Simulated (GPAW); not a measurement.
# Magnetic state of EuAsPt from several starts

Aim: find out whether EuAsPt carries moments, and which collinear order costs least.

Method: PBE with U = 6 eV on Eu f; plane waves with GPAW's PAW setups, scalar-relativistic, in GPAW 26.7.0.

## 1. The structure

The structure is tetragonal, space group I4_1md (No. 109). The conventional cell has a = 4.232 Å, b = 4.232 Å, c = 14.946 Å, α = 90.00°, β = 90.00°, γ = 90.00°. Nearest to Eu lie 6 As at 3.23 to 3.28 Å and 6 Pt at 3.24 to 3.27 Å. As has 3 Pt at 2.46 to 2.47 Å and 6 Eu at 3.23 to 3.28 Å nearest. Nearest to Pt lie 3 As at 2.46 to 2.47 Å and 6 Eu at 3.24 to 3.27 Å. Farther neighbours are not listed.

Coordinates:

```cif
data_structure
_symmetry_space_group_name_H-M 'P 1'
_symmetry_Int_Tables_number 1
_cell_length_a 8.0500
_cell_length_b 8.0500
_cell_length_c 8.0500
_cell_angle_alpha 149.523
_cell_angle_beta 149.523
_cell_angle_gamma 43.642
_cell_volume 133.82
loop_
_atom_site_label
_atom_site_type_symbol
_atom_site_fract_x
_atom_site_fract_y
_atom_site_fract_z
_atom_site_occupancy
Eu1 Eu 0.74954 0.74954 0.00000 1
Eu2 Eu 0.49954 0.99954 0.50000 1
As3 As 0.33151 0.33151 0.00000 1
As4 As 0.08151 0.58151 0.50000 1
Pt5 Pt 0.91603 0.41603 0.50000 1
Pt6 Pt 0.16603 0.16603 0.00000 1
```

The cell comes from a database of computed structures and need not be the stable phase.

## 2. Start 1: ferro ++

Parallel moments need no larger cell; this start tests for a ferromagnetic state only. A Hubbard term is added for the open shell, at a value in common use.

File order1.py:

```python
import json
import numpy as np
from ase import Atoms
from ase.parallel import paropen, parprint
from gpaw import GPAW

atoms = Atoms(['Eu', 'Eu', 'As', 'As', 'Pt', 'Pt'],
    cell=[[-2.11581316, 2.11581316, 7.473205],
         [2.11581316, -2.11581316, 7.473205],
         [2.11581316, 2.11581316, -7.473205]],
    scaled_positions=[[0.74953758, 0.74953758, 0.0],
         [0.49953758, 0.99953758, 0.5],
         [0.33150603, 0.33150603, 0.0],
         [0.08150603, 0.58150603, 0.5],
         [0.91603045, 0.41603045, 0.5],
         [0.16603045, 0.16603045, 0.0]],
    pbc=True,
    magmoms=[7.0, 7.0, 0.0, 0.0, 0.0, 0.0])
atoms.calc = GPAW(mode={'name': 'pw', 'ecut': 700},
    xc='PBE',
    kpts={'size': (10, 10, 10), 'gamma': True},
    occupations={'name': 'fermi-dirac', 'width': 0.05},
    convergence={'density': 1e-05, 'energy': 1e-05},
    maxiter=200,
    setups={'Eu': ':f,6.0'},
    symmetry={'tolerance': 1e-4},
    txt='order1.txt')
e = atoms.get_potential_energy(force_consistent=True)
res = {'free_energy': e, 'energy_sigma0': atoms.get_potential_energy(), 'fermi_energy': atoms.calc.get_fermi_level()}
res['moments'] = atoms.get_magnetic_moments().tolist()
res['total'] = atoms.get_magnetic_moment()
parprint('site moments (muB):', np.round(res['moments'], 3))
parprint(f"total moment: {res['total']:.3f} muB")
parprint(f'free energy: {e:.6f} eV')
atoms.calc.write('order1.gpw')
n = atoms.calc.get_pseudo_density()
up, down = (atoms.calc.get_pseudo_density(spin=i) for i in (0, 1))
np.savez('grids.npz', density=n, spin=up - down)
with paropen('results.json', 'w') as f:
    json.dump(res, f)
```

Command:

```console
$ OMP_NUM_THREADS=1 mpirun -n 4 gpaw python order1.py > order1.log
```

The next run changes these lines of the input before it:

```diff
@@ -17,3 +17,3 @@
     pbc=True,
-    magmoms=[7.0, 7.0, 0.0, 0.0, 0.0, 0.0])
+    magmoms=[7.0, -7.0, 0.0, 0.0, 0.0, 0.0])
 atoms.calc = GPAW(mode={'name': 'pw', 'ecut': 700},
@@ -26,3 +26,3 @@
     symmetry={'tolerance': 1e-4},
-    txt='order1.txt')
+    txt='order2.txt')
 e = atoms.get_potential_energy(force_consistent=True)
@@ -34,3 +34,3 @@
 parprint(f'free energy: {e:.6f} eV')
-atoms.calc.write('order1.gpw')
+atoms.calc.write('order2.gpw')
 n = atoms.calc.get_pseudo_density()
```

File nospin.py:

```python
import json
import numpy as np
from ase import Atoms
from ase.parallel import paropen, parprint
from gpaw import GPAW

atoms = Atoms(['Eu', 'Eu', 'As', 'As', 'Pt', 'Pt'],
    cell=[[-2.11581316, 2.11581316, 7.473205],
         [2.11581316, -2.11581316, 7.473205],
         [2.11581316, 2.11581316, -7.473205]],
    scaled_positions=[[0.74953758, 0.74953758, 0.0],
         [0.49953758, 0.99953758, 0.5],
         [0.33150603, 0.33150603, 0.0],
         [0.08150603, 0.58150603, 0.5],
         [0.91603045, 0.41603045, 0.5],
         [0.16603045, 0.16603045, 0.0]],
    pbc=True)
atoms.calc = GPAW(mode={'name': 'pw', 'ecut': 700},
    xc='PBE',
    kpts={'size': (10, 10, 10), 'gamma': True},
    occupations={'name': 'fermi-dirac', 'width': 0.05},
    convergence={'density': 1e-05, 'energy': 1e-05},
    maxiter=200,
    setups={'Eu': ':f,6.0'},
    symmetry={'tolerance': 1e-4},
    txt='nospin.txt')
e = atoms.get_potential_energy(force_consistent=True)
res = {'free_energy': e, 'energy_sigma0': atoms.get_potential_energy(), 'fermi_energy': atoms.calc.get_fermi_level()}
parprint(f'free energy: {e:.6f} eV')
atoms.calc.write('nospin.gpw')
with paropen('results.json', 'w') as f:
    json.dump(res, f)
```

**Question.** What will these runs give for the largest site moment?

Opposed moments of equal size cancel, so the cell has no net moment. The lowest state found is antiferromagnetic, reached from the start antiferro +-, with moments up to 6.76 μB. The two lowest states lie so close that the mesh, the functional or spin–orbit coupling could swap them.

* lowest state found: antiferromagnetic (started as antiferro +-)
* largest site moment: 6.76 μB
* next state: ferromagnetic, 0.518 meV a seeded atom higher
* run without spin seeds, over the lowest: 9912 meV a seeded atom

Under a U a spinless open shell is left with part-filled orbitals, which the U penalises, so its energy is no clean measure of what the moments gain. Only 3 starts are shown; other collinear patterns, canted and longer-period orders are not. The f shell is half filled, so the spin-only picture is fair.

Measured cost of this study's runs, whether or not they are used above (GPAW, whole script, PBE+U, EuAsPt, 6 atoms, k-mesh 10×10×10, cutoff 700 eV): 3 runs, 14 to 41 min each, on 4 MPI ranks of Intel Xeon Platinum 8488C (Sapphire Rapids), shared host.

[Logs and program files are shortened in this print: banners, set-up blocks, solver, clock and traceback lines can be left out without a mark of their own.]

[Logs are printed without paths, hosts, clocks, repeated set-up lines and the standing remarks that a program may print on its own settings, such as how far it seeks lower states.]

[Hosts, paths, dates, database ids (printed as entryN), source tags and the programs' standing remarks are cut or masked in the printed files.]

[Where a cell is said to come from a database of computed structures, the database is the Materials Project.]
